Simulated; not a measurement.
**Magnetic state of Mn3CuN from several starts**

Aim: find out whether Mn3CuN carries moments, and which collinear order costs least.

Program: an electronic-structure code. Level of theory: PBEsol; plane-wave spin-polarised DFT, collinear, PAW, self-consistent single point; PAW set soft_1. Results are calculated unless marked as measured.

## 1. Starting point

Symmetry: Pm-3m, No. 221, cubic system. Conventional cell: a = 3.829 Å, b = 3.829 Å, c = 3.829 Å, α = 90.00°, β = 90.00°, γ = 90.00°. Nearest to Mn lie 2 N at 1.91 Å. Cu has 12 Mn at 2.71 Å nearest. Nearest to N lie 6 Mn at 1.91 Å. Farther neighbours and most contacts between anions are not listed.

## 2. Order 1, typed as ferro +++

The first start has every moment pointing the same way.

input.yaml reads:

```yaml
crystal:
  lattice:
    - [3.828847, 0.0, 0.0]
    - [0.0, 3.828847, 0.0]
    - [0.0, 0.0, 3.828847]
  atoms:
    - { symbol: Mn, position: [0.0, 0.5, 0.5], spin: 3.5 }
    - { symbol: Mn, position: [0.5, 0.5, 0.0], spin: 3.5 }
    - { symbol: Mn, position: [0.5, 0.0, 0.5], spin: 3.5 }
    - { symbol: Cu, position: [0.0, 0.0, 0.0] }
    - { symbol: "N", position: [0.5, 0.5, 0.5] }
magnetization:
  spin_polarized: true
kpoints:
  mp_grid: { grid: [10, 10, 10] }
hamiltonian:
  xc: pbesol
  pseudopotentials: { kind: paw, paw: { folder: soft_1 }, xc_functional: pbe }
scf:
  occupations: { method: fermi_dirac, width: 0.1 }
  lower_state_search: "off"
checkpoint:
  write: ground.run
  compress: false
  write_wavefunctions: false
  write_every: 100000
```

Started as:

```sh
> dft run input.yaml --threads 4 --pin off --max-ram 8192MiB --backend cpu --events-out ev --progress --plain --runs-dir out
```

Numbers of over 12 decimals in the logs are rounded to 6 here.

The program printed:

```text
Engine: dft, aarch64-unknown-linux-gnu
Pseudopotentials: kind: paw
Pseudopotential: Mn, paw, valence charge 15, recommended cutoff 420 eV (normal), soft_1/Mn.paw
Pseudopotential: Cu, paw, valence charge 19, recommended cutoff 420 eV (normal), soft_1/Cu.paw
Pseudopotential: N, paw, valence charge 5, recommended cutoff 420 eV (normal), soft_1/N.paw
Functional definition: PBEsol
  exchange = pbesol_x
  correlation = pbesol_c
Crystal: 5 atoms, lattice volume = 56.131 Å³
Basis set: ecut = 420 eV, 1045 PW (Γ)
Bands: 48, of which v1, the nominal top of the filled ones, is band 35 counted from 1 (34 counted from 0)
Symmetry: 48 space group operations
Space group: Pm-3m (ITA 221), of the structure as read, at distance tolerance 3.8e-5 Å
Magnetic group: BNS 221.92 (UNI 1594), of the structure as read, at distance tolerance 3.8e-5 Å
k-points: 56 of 1000
Non-local potential: Mn, projectors of the file, l = 0: 3, l = 1: 2, l = 2: 3, l = 3: 1
Non-local potential: Cu, projectors of the file, l = 0: 3, l = 1: 2, l = 2: 3, l = 3: 1
Non-local potential: N, projectors of the file, l = 0: 2, l = 1: 2, l = 2: 1
PAW form: soft (Blöchl's): semilocal exchange-correlation on the pseudo side does not see the compensation charge
PAW frozen core: Mn, regenerated for the run's functional, and the local potential with it (the file was generated under x = pbe(κ = 0.804, μ = 0.219515), c = pbe(β = 0.066725))
PAW frozen core: Cu, regenerated for the run's functional, and the local potential with it (the file was generated under x = pbe(κ = 0.804, μ = 0.219515), c = pbe(β = 0.066725))
PAW frozen core: N, regenerated for the run's functional, and the local potential with it (the file was generated under x = pbe(κ = 0.804, μ = 0.219515), c = pbe(β = 0.066725))
PAW one-centre angular grid: Mn, 590 points (default); XC on 64 Gauss nodes
PAW one-centre angular grid: Cu, 590 points (default); XC on 64 Gauss nodes
PAW one-centre angular grid: N, 110 points (default); XC on 64 Gauss nodes
Initial density: superposition of atomic densities (chi_scale 0.1, normalization cell, long waves kept (reshape's long-wave potential 0.01 eV rms))
Starting moments: Σ|m| = 10.5 μB on 3 of 5 sites
Initial wavefunctions: pseudopotential atomic-orbital guess
Functional: x = pbesol(κ = 0.804, μ = 0.123457), c = pbesol(β = 0.046)
SCF iter   1: F=—  HF=-18575.365220 eV  |F-HF|=—  |Δ(HF+E_count)|=         —  Δρ=1.94e-1 (↑9.25e-2 ↓1.94e-1)  dr2=3.79e1  dr2_m=1.61e0  M=8.939 μB ∫|m|=9.248 μB  β_m=0.30  ethr=3.10e-3  ⟨swp⟩=5.8  Hψ=16793  notcnv=0  defer=30
preconditioner: auto → Kerker (q_TF=auto, 2.824 Å⁻¹)  [metal: Δε(μ)=0.010 eV  Ē_g=8.378 eV  σ=0.100 eV  W_gap=0.02  n_scr=18 (ndim 8)  ℏωp=30.1 eV  f_vac=0.000  D(μ)=6.04/eV (n_scr^D=80)]
spin=Collinear: Kerker preconditioning applied to the charge; magnetization (m = ρ↑ − ρ↓) channel mixes plain (no charge-response kernel on spin).
SCF iter   2: F=—  HF=-18575.945207 eV  |F-HF|=—  |Δ(HF+E_count)|=   5.80e-1  Δρ=8.74e-2 (↑8.74e-2 ↓8.17e-2)  dr2=6.76e0  dr2_m=8.31e-1  M=8.270 μB ∫|m|=8.794 μB  β_m=0.30  ethr=3.10e-3  ⟨swp⟩=3.3  Hψ=14134  notcnv=0  defer=265
SCF iter   3: F=—  HF=-18574.066697 eV  |F-HF|=—  |Δ(HF+E_count)|=    1.88e0  Δρ=3.87e-2 (↑3.87e-2 ↓3.05e-2)  dr2=2.33e-1  dr2_m=4.74e-1  M=8.569 μB ∫|m|=9.112 μB  β_m=0.30  ethr=3.10e-3  ⟨swp⟩=2.0  Hψ=11363  notcnv=0  defer=284
SCF iter   4: F=—  HF=-18574.130204 eV  |F-HF|=—  |Δ(HF+E_count)|=   6.35e-2  Δρ=4.28e-2 (↑1.74e-2 ↓4.28e-2)  dr2=8.43e-1  dr2_m=3.17e-1  M=8.633 μB ∫|m|=9.166 μB  β_m=0.30  ethr=3.38e-4  ⟨swp⟩=2.0  Hψ=11365  notcnv=0  defer=283
SCF iter   5: F=—  HF=-18574.088265 eV  |F-HF|=—  |Δ(HF+E_count)|=   4.19e-2  Δρ=2.32e-2 (↑2.32e-2 ↓1.90e-2)  dr2=6.82e-2  dr2_m=2.04e-1  M=8.363 μB ∫|m|=8.938 μB  β_m=0.30  ethr=3.38e-4  ⟨swp⟩=2.0  Hψ=7999  notcnv=0  defer=283
Mixer restart at iter 5: flushing history
spin-set hold released at iteration 5 (the charge has settled, or the pull on large starting moments outlasts its swing): the magnetisation degrees of freedom join the quasi-Newton model from the next iteration; the mixer history was flushed
SCF iter   6: F=—  HF=-18574.118540 eV  |F-HF|=—  |Δ(HF+E_count)|=   3.03e-2  Δρ=1.78e-2 (↑1.78e-2 ↓1.65e-2)  dr2=3.77e-3  dr2_m=1.50e-1  M=8.262 μB ∫|m|=8.846 μB  β_m=0.65  ethr=9.88e-5  ⟨swp⟩=2.0  Hψ=6962  notcnv=0  defer=283
SCF iter   7: F=—  HF=-18574.236450 eV  |F-HF|=—  |Δ(HF+E_count)|=   1.18e-1  Δρ=2.14e-2 (↑2.10e-2 ↓2.14e-2)  dr2=4.24e-1  dr2_m=8.49e-2  M=7.819 μB ∫|m|=8.439 μB  β_m=0.49  ethr=5.47e-6  ⟨swp⟩=3.1  Hψ=11088  notcnv=0  defer=283
SCF iter   8: F=—  HF=-18574.195447 eV  |F-HF|=—  |Δ(HF+E_count)|=   4.10e-2  Δρ=6.24e-3 (↑3.97e-3 ↓6.24e-3)  dr2=7.64e-3  dr2_m=1.11e-2  M=7.546 μB ∫|m|=8.169 μB  β_m=0.82  ethr=5.47e-6  ⟨swp⟩=2.8  Hψ=11490  notcnv=0  defer=286
SCF iter   9: F=—  HF=-18574.210141 eV  |F-HF|=—  |Δ(HF+E_count)|=   1.47e-2  Δρ=5.18e-3 (↑4.92e-3 ↓5.18e-3)  dr2=2.91e-2  dr2_m=2.94e-3  M=7.326 μB ∫|m|=7.921 μB  β_m=0.81  ethr=5.47e-6  ⟨swp⟩=2.0  Hψ=9734  notcnv=0  defer=286
SCF iter  10: F=—  HF=-18574.207838 eV  |F-HF|=—  |Δ(HF+E_count)|=   2.30e-3  Δρ=2.75e-3 (↑2.75e-3 ↓1.70e-3)  dr2=7.25e-3  dr2_m=5.05e-4  M=7.200 μB ∫|m|=7.788 μB  β_m=0.65  ethr=5.47e-6  ⟨swp⟩=2.0  Hψ=10160  notcnv=0  defer=286
SCF iter  11: F=—  HF=-18574.206375 eV  |F-HF|=—  |Δ(HF+E_count)|=   1.46e-3  Δρ=1.64e-3 (↑7.17e-4 ↓1.64e-3)  dr2=1.07e-3  dr2_m=3.83e-4  M=7.186 μB ∫|m|=7.771 μB  β_m=0.83  ethr=5.47e-6  ⟨swp⟩=2.0  Hψ=9185  notcnv=0  defer=284
SCF iter  12: F=—  HF=-18574.206606 eV  |F-HF|=—  |Δ(HF+E_count)|=   2.30e-4  Δρ=8.28e-4 (↑4.16e-4 ↓8.28e-4)  dr2=3.53e-4  dr2_m=9.73e-5  M=7.190 μB ∫|m|=7.775 μB  β_m=0.91  ethr=1.55e-6  ⟨swp⟩=1.9  Hψ=6387  notcnv=0  defer=279
SCF iter  13: F=—  HF=-18574.206593 eV  |F-HF|=—  |Δ(HF+E_count)|=   1.32e-5  Δρ=1.44e-4 (↑1.08e-4 ↓1.44e-4)  dr2=2.59e-5  dr2_m=1.28e-6  M=7.177 μB ∫|m|=7.759 μB  β_m=0.83  ethr=5.12e-7  ⟨swp⟩=2.1  Hψ=6642  notcnv=0  defer=279
SCF iter  14: F=—  HF=-18574.206588 eV  |F-HF|=—  |Δ(HF+E_count)|=   4.23e-6  Δρ=8.85e-5 (↑4.35e-5 ↓8.85e-5)  dr2=7.29e-6  dr2_m=4.09e-7  M=7.176 μB ∫|m|=7.758 μB  β_m=0.91  ethr=3.75e-8  ⟨swp⟩=1.7  Hψ=6355  notcnv=0  defer=279
SCF iter  15: F=—  HF=-18574.206588 eV  |F-HF|=—  |Δ(HF+E_count)|=   4.93e-7  Δρ=1.66e-5 (↑9.53e-6 ↓1.66e-5)  dr2=2.47e-7  dr2_m=3.02e-8  M=7.175 μB ∫|m|=7.757 μB  β_m=0.96  ethr=1.06e-8  ⟨swp⟩=1.0  Hψ=5085  notcnv=0  defer=279
SCF iter  16: F=-18574.206588 eV  HF=-18574.206588 eV  |F-HF|=1.19e-8  |Δ(HF+E_count)|=   9.00e-9  Δρ=3.72e-6 (↑2.27e-6 ↓3.72e-6)  dr2=1.63e-8  dr2_m=9.56e-10  M=7.176 μB ∫|m|=7.757 μB  ethr=1.45e-10  ⟨swp⟩=2.0  Hψ=9648  notcnv=0
SCF 1 converged in 16 iterations: F = -18574.206588 eV  dr2 = 1.63e-8
  greatest PAW one-centre occupation: 1.001 electrons in one spin orbital (limit 2), on the Mn atom at site 2 (counted from 0), in its partial waves of l = 1
SCF converged after 16 iterations
Magnetization: 7.1757 μB (38.0879 up, 30.9121 down)
Absolute magnetization: 7.7621 μB (∫|ρ↑−ρ↓|, with the PAW one-centre terms)
Spin contamination: 0.1255 ħ² per cell (⟨S²⟩ above its minimum at these occupations)
Per-site moments (μB) at R_I (Å): [(2.070298, 0.78969969375), (2.070298, 0.78969969375), (2.070298, 0.78969969375), (0.158430, 1.116804), (-0.112238, 0.78969969375)]
Free energy (F): -18574.206588 eV
Harris-Foulkes:  -18574.206588 eV  (|F-HF|=1.19e-8)
Internal energy: -18574.045816 eV  (E = F + TS)
E sigma→0 (E₀):  -18574.126202 eV
Entropy (-TS):   -0.160771 eV (-32.154 meV/atom)
Fermi energy:    16.161459 eV
--- Per-component energies (eV) ---
  E_band       = -1001.318618
  E_kinetic    = 1346.419298
  E_local      = -10931.076185  (includes V_loc(G=0)·N_el)
  E_nonlocal   = 2303.937045
  E_hartree    = 4332.124906
  E_xc         = -452.906894
  E_vxc        = -581.777353  (∫ρ·V_xc dr)
  E_paw        = -5792.976519  (= ΣΔE_a)
  E_vpaw       = -1803.077751  (= ΣTr[D̂ρ^β])
  E_aug_tail   = 0.001971  (compensation charges beyond the density's cutoff)
  E_ewald      = -9380.312692
  E_core_change = 0.743253  (= ΣΔE_core)
  E_smearing   = -0.160771  (= −TS)
  E_closure    = 0.000000  (closes the sum)
  Σ components = -18574.206588   (vs F -18574.206588, Δ=0.00e0)
```

The job ended after 6.6 s (4 threads of Arm Neoverse V2, shared host; peak memory 0.5 GiB; 25 s of CPU time).

In the SCF lines HF is the Harris–Foulkes energy and dr2 the Hartree energy of the density residual, in eV; the loop may stop once dr2 is under the threshold and the program's other checks hold. Hψ counts applications of the Hamiltonian.

Site moment by atom:

```csv
atom,site moment (μB)
Mn1,2.07
Mn2,2.07
Mn3,2.07
Cu4,0.16
N5,-0.11
```

The run ends ferromagnetic, with moments up to 2.07 μB.

## 3. Start 2: ferri ++−

Opposed moments come next; the k mesh has the same density, so that energies compare.

input.yaml: that of step 2 with these lines changed.

```diff
@@ -8,3 +8,3 @@
     - { symbol: Mn, position: [0.5, 0.5, 0.0], spin: 3.5 }
-    - { symbol: Mn, position: [0.5, 0.0, 0.5], spin: 3.5 }
+    - { symbol: Mn, position: [0.5, 0.0, 0.5], spin: -3.5 }
     - { symbol: Cu, position: [0.0, 0.0, 0.0] }
```

The program printed:

```text
[...]
Crystal: 5 atoms, lattice volume = 56.131 Å³
Basis set: ecut = 420 eV, 1045 PW (Γ)
Bands: 48, of which v1, the nominal top of the filled ones, is band 35 counted from 1 (34 counted from 0)
Symmetry: 16 space group operations
[...]
k-points: 126 of 1000
[...]
Starting moments: Σ|m| = 10.5 μB on 3 of 5 sites
[...]
SCF iter   1: F=—  HF=-18575.523197 eV  |F-HF|=—  |Δ(HF+E_count)|=         —  Δρ=1.60e-1 (↑1.22e-1 ↓1.60e-1)  dr2=3.59e1  dr2_m=7.45e-1  M=2.832 μB ∫|m|=8.870 μB  β_m=0.30  ethr=3.10e-3  ⟨swp⟩=5.2  Hψ=37520  notcnv=0  defer=165
[...]
SCF iter  20: F=-18574.341734 eV  HF=-18574.341734 eV  |F-HF|=6.61e-9  |Δ(HF+E_count)|=   2.68e-8  Δρ=2.55e-6 (↑2.55e-6 ↓2.01e-6)  dr2=1.10e-8  dr2_m=8.09e-10  M=0.918 μB ∫|m|=6.973 μB  ethr=1.45e-10  ⟨swp⟩=1.0  Hψ=24502  notcnv=0
SCF 1 converged in 20 iterations: F = -18574.341734 eV  dr2 = 1.10e-8
[...]
SCF converged after 20 iterations
Magnetization: 0.9176 μB (34.9588 up, 34.0412 down)
Absolute magnetization: 6.9999 μB (∫|ρ↑−ρ↓|, with the PAW one-centre terms)
[...]
Per-site moments (μB) at R_I (Å): [(1.635051, 0.78969969375), (1.635051, 0.78969969375), (-2.409906, 0.78969969375), (0.00618271, 1.116804), (-0.025046, 0.78969969375)]
Free energy (F): -18574.341734 eV
[...]
Internal energy: -18574.173737 eV  (E = F + TS)
E sigma→0 (E₀):  -18574.257736 eV
Entropy (-TS):   -0.167997 eV (-33.599 meV/atom)
Fermi energy:    16.218587 eV
[...]
```

The job ended after 17 s (4 threads; peak memory 0.7 GiB; 67 s of CPU time).

Site moment by atom:

```csv
atom,site moment (μB)
Mn1,1.64
Mn2,1.64
Mn3,-2.41
Cu4,0.01
N5,-0.03
```

The run ends ferrimagnetic, with moments up to 2.41 μB, 27.0 meV an atom below the first run in free energy.

## 4. Order 3, typed as antiferro q=(0,1/2,1/2) +−+−+−

Wavevectors q are in fractions of the reciprocal vectors of the first cell as typed.

This order needs a doubled cell of 10 atoms.

input.yaml, the sections that differ from step 3:

```yaml
crystal:
  lattice:
    - [3.828847, 0.0, 0.0]
    - [0.0, 7.657694, 0.0]
    - [0.0, 3.828847, 3.828847]
  atoms:
    - { symbol: Mn, position: [0.0, 0.0, 0.5], spin: 3.5 }
    - { symbol: Mn, position: [0.0, 0.5, 0.5], spin: -3.5 }
    - { symbol: Mn, position: [0.5, 0.25, 0.0], spin: 3.5 }
    - { symbol: Mn, position: [0.5, 0.75, 0.0], spin: -3.5 }
    - { symbol: Mn, position: [0.5, 0.75, 0.5], spin: 3.5 }
    - { symbol: Mn, position: [0.5, 0.25, 0.5], spin: -3.5 }
    - { symbol: Cu, position: [0.0, 0.0, 0.0] }
    - { symbol: Cu, position: [0.0, 0.5, 0.0] }
    - { symbol: "N", position: [0.5, 0.0, 0.5] }
    - { symbol: "N", position: [0.5, 0.5, 0.5] }
kpoints:
  mp_grid: { grid: [10, 5, 10] }
# magnetization, hamiltonian, scf, checkpoint: as in step 3
```

The program printed:

```text
[...]
Crystal: 10 atoms, lattice volume = 112.262 Å³
Basis set: ecut = 420 eV, 2137 PW (Γ)
Bands: 96, of which v1, the nominal top of the filled ones, is band 69 counted from 1 (68 counted from 0)
Symmetry: 4 space group operations
[...]
k-points: 108 of 500 (time reversal used)
[...]
Starting moments: Σ|m| = 21 μB on 6 of 10 sites
[...]
Free energy (F): -37148.671380 eV
[...]
Internal energy: -37148.334753 eV  (E = F + TS)
E sigma→0 (E₀):  -37148.503067 eV
Entropy (-TS):   -0.336627 eV (-33.663 meV/atom)
Fermi energy:    16.185571 eV
[...]
[key lines of the parts left out:]
SCF converged after 18 iterations
Magnetization: 0.0000 μB (69.0000 up, 69.0000 down)
```

Run time: 63 s. Hardware: 4 threads; peak memory 1.5 GiB; 4.1 min of CPU time.

Site moment by atom:

```csv
atom,site moment (μB)
Mn1,2.37
Mn2,-2.37
Mn3,1.90
Mn4,-1.90
Mn5,1.90
Mn6,-1.90
Cu7,-0.01
Cu8,0.01
N9,-0.02
N10,0.02
```

The run ends antiferromagnetic, with moments up to 2.37 μB, 25.8 meV an atom below the first run in free energy.

## 5. Order 4, typed as antiferro q=(1/2,1/2,1/2) +−+−+−

The density is converged from the given moments; the state reached depends on that start.

This order needs a doubled cell of 10 atoms.

This run holds the same structure in another cell (a 3.829 → 7.658 Å, b 7.658 → 5.415 Å, α 45.0 → 60.0°, β 90.0 → 45.0°, γ 90.0 → 45.0°).

input.yaml, the sections that differ from step 4:

```yaml
crystal:
  lattice:
    - [7.657694, 0.0, 0.0]
    - [3.828847, 3.828847, 0.0]
    - [3.828847, 0.0, 3.828847]
  atoms:
    - { symbol: Mn, position: [0.5, 0.5, 0.5], spin: 3.5 }
    - { symbol: Mn, position: [0.0, 0.5, 0.5], spin: -3.5 }
    - { symbol: Mn, position: [0.0, 0.5, 0.0], spin: 3.5 }
    - { symbol: Mn, position: [0.5, 0.5, 0.0], spin: -3.5 }
    - { symbol: Mn, position: [0.0, 0.0, 0.5], spin: 3.5 }
    - { symbol: Mn, position: [0.5, 0.0, 0.5], spin: -3.5 }
    - { symbol: Cu, position: [0.0, 0.0, 0.0] }
    - { symbol: Cu, position: [0.5, 0.0, 0.0] }
    - { symbol: "N", position: [0.75, 0.5, 0.5] }
    - { symbol: "N", position: [0.25, 0.5, 0.5] }
kpoints:
  mp_grid: { grid: [5, 10, 10] }
# magnetization, hamiltonian, scf, checkpoint: as in step 4
```

The program printed:

```text
[...]
Crystal: 10 atoms, lattice volume = 112.262 Å³
Basis set: ecut = 420 eV, 2133 PW (Γ)
Bands: 96, of which v1, the nominal top of the filled ones, is band 69 counted from 1 (68 counted from 0)
Symmetry: 12 space group operations
[...]
k-points: 58 of 500
[...]
Starting moments: Σ|m| = 21 μB on 6 of 10 sites
[...]
Free energy (F): -37148.497240 eV
[...]
Internal energy: -37148.121302 eV  (E = F + TS)
E sigma→0 (E₀):  -37148.309271 eV
Entropy (-TS):   -0.375939 eV (-37.594 meV/atom)
Fermi energy:    16.143890 eV
[...]
[key lines of the parts left out:]
SCF converged after 17 iterations
Magnetization: 0.0000 μB (69.0000 up, 69.0000 down)
```

Elapsed: 15 s, on 4 threads; peak memory 1.1 GiB; 61 s of CPU time.

The run ends antiferromagnetic, with moments up to 1.83 μB, 8.41 meV an atom below the first run in free energy.

## 6. Start 5: antiferro q=(0,0,1/2) +−+−+−

The density is converged from the given moments; the state reached depends on that start.

This order needs a doubled cell of 10 atoms.

This run holds the same structure in another cell (a 7.658 → 3.829 Å, b 5.415 → 3.829 Å, c 5.415 → 7.658 Å, α 60.0 → 90.0°, β 45.0 → 90.0°, γ 45.0 → 90.0°).

input.yaml, the sections that differ from step 5:

```yaml
crystal:
  lattice:
    - [3.828847, 0.0, 0.0]
    - [0.0, 3.828847, 0.0]
    - [0.0, 0.0, 7.657694]
  atoms:
    - { symbol: Mn, position: [0.0, 0.5, 0.25], spin: 3.5 }
    - { symbol: Mn, position: [0.0, 0.5, 0.75], spin: -3.5 }
    - { symbol: Mn, position: [0.5, 0.5, 0.0], spin: 3.5 }
    - { symbol: Mn, position: [0.5, 0.5, 0.5], spin: -3.5 }
    - { symbol: Mn, position: [0.5, 0.0, 0.25], spin: 3.5 }
    - { symbol: Mn, position: [0.5, 0.0, 0.75], spin: -3.5 }
    - { symbol: Cu, position: [0.0, 0.0, 0.0] }
    - { symbol: Cu, position: [0.0, 0.0, 0.5] }
    - { symbol: "N", position: [0.5, 0.5, 0.25] }
    - { symbol: "N", position: [0.5, 0.5, 0.75] }
kpoints:
  mp_grid: { grid: [10, 10, 5] }
# magnetization, hamiltonian, scf, checkpoint: as in step 5
```

The program printed:

```text
[...]
Crystal: 10 atoms, lattice volume = 112.262 Å³
Basis set: ecut = 420 eV, 2153 PW (Γ)
Bands: 96, of which v1, the nominal top of the filled ones, is band 69 counted from 1 (68 counted from 0)
Symmetry: 8 space group operations
[...]
k-points: 63 of 500 (time reversal used)
[...]
Starting moments: Σ|m| = 21 μB on 6 of 10 sites
[...]
Free energy (F): -37148.490153 eV
[...]
Internal energy: -37148.124663 eV  (E = F + TS)
E sigma→0 (E₀):  -37148.307408 eV
Entropy (-TS):   -0.365490 eV (-36.549 meV/atom)
Fermi energy:    16.185859 eV
[...]
[key lines of the parts left out:]
SCF converged after 22 iterations
Magnetization: 0.0000 μB (69.0000 up, 69.0000 down)
```

The job ended after 41 s (4 threads; peak memory 1 GiB; 2.7 min of CPU time).

The run ends antiferromagnetic, with moments up to 2.09 μB, 7.70 meV an atom below the first run in free energy.

## 7. Ranking

Lowest of the starts tried; no proof of the ground state. Ranking, by row:

```csv
typed order,final state,order kept,energy over the lowest (meV an atom),energy (meV a magnetic atom),largest moment (μB),net moment (μB a cell),atoms
ferri ++-,ferrimagnetic,yes,0,0,2.41,0.918,5
"antiferro q=(0,1/2,1/2) +-+-+-",antiferromagnetic,yes,1.209,2.015,2.374,0,10
"antiferro q=(1/2,1/2,1/2) +-+-+-",antiferromagnetic,yes,18.62,31.04,1.834,0,10
"antiferro q=(0,0,1/2) +-+-+-",antiferromagnetic,yes,19.33,32.22,2.091,0,10
ferro +++,ferromagnetic,yes,27.03,45.05,2.07,7.176,5
```

## 8. Do the couplings give these energies?

Couplings from a run on the lowest state (constrained moments), the nearest shells, then any above a tenth of the largest J:

```csv
pair,distance (Å),mean J (meV),range within the shell (meV)
Mn–Mn,2.71,-6.89,14
Mn–Mn,3.83,-2.42,28
Mn–Mn,4.69,1.14,1.5
Mn–Mn,5.41,1.93,8.0
Mn–Mn,6.05,1.55,0.83
Mn–Mn,6.63,0.392,0.19
Mn–Mn,7.16,-0.350,0.48
Mn–Mn,7.66,1.01,2.3
```

With E = −Σ J e·e over ordered pairs, summed pair by pair out to 8.12 Å, the orders cost (meV a magnetic atom):

```
                     typed order  self-consistent  from the couplings
                       ferri ++-              0.0                 0.0
  antiferro q=(0,1/2,1/2) +-+-+-              2.0               -20.6
antiferro q=(1/2,1/2,1/2) +-+-+-             31.0               -72.2
    antiferro q=(0,0,1/2) +-+-+-             32.2               -30.8
                       ferro +++             45.0               -23.1
```

## 9. What came out

| Item | Value |
| --- | --- |
| lowest state found | ferrimagnetic (typed ferri ++−) |
| largest site moment in that state | 2.41 μB |
| net moment a cell in that state | 0.92 μB |
| next state | antiferromagnetic, 2.01 meV a magnetic atom higher |

What this shows: Of the runs that finished, the ferrimagnetic state from the start «ferri ++−» lies lowest, with moments up to 2.41 μB, 2.0 meV a magnetic atom below the next, an antiferromagnetic state. A coupling run on the lowest state with moments reads a negative rotation (-391 meV a cell at q = (-0.50, 0.00, -0.50) of its cell, a point of a coarse mesh), so another order, collinear or not, may lie lower; for orders in the ranking the self-consistent energies outweigh this reading. The couplings rank the orders otherwise than the self-consistent runs; why was not tested.

To bear in mind: Only free energies at a smearing of 0.1 eV are compared; with states at the Fermi level the differences shift at zero width. Only 5 distinct collinear end states were compared; further patterns, canted and longer-period orders are not in the ranking. The cell is a computed entry of a database, at its computed volume; whether it is the phase that this substance takes at low temperature was not checked, so the results belong to this structure alone. The program's own search for lower states was off in the run that this rests on.

[Logs and program files are shortened in this print: banners, set-up blocks, solver, clock and traceback lines can be left out without a mark of their own.]

[Logs are printed without paths, hosts, clocks, repeated set-up lines and the standing remarks that a program may print on its own settings, such as how far it seeks lower states.]

[Hosts, paths, dates, database ids (printed as entryN), source tags and the programs' standing remarks are cut or masked in the printed files.]

[Where a cell is said to come from a database of computed structures, the database is the Materials Project.]
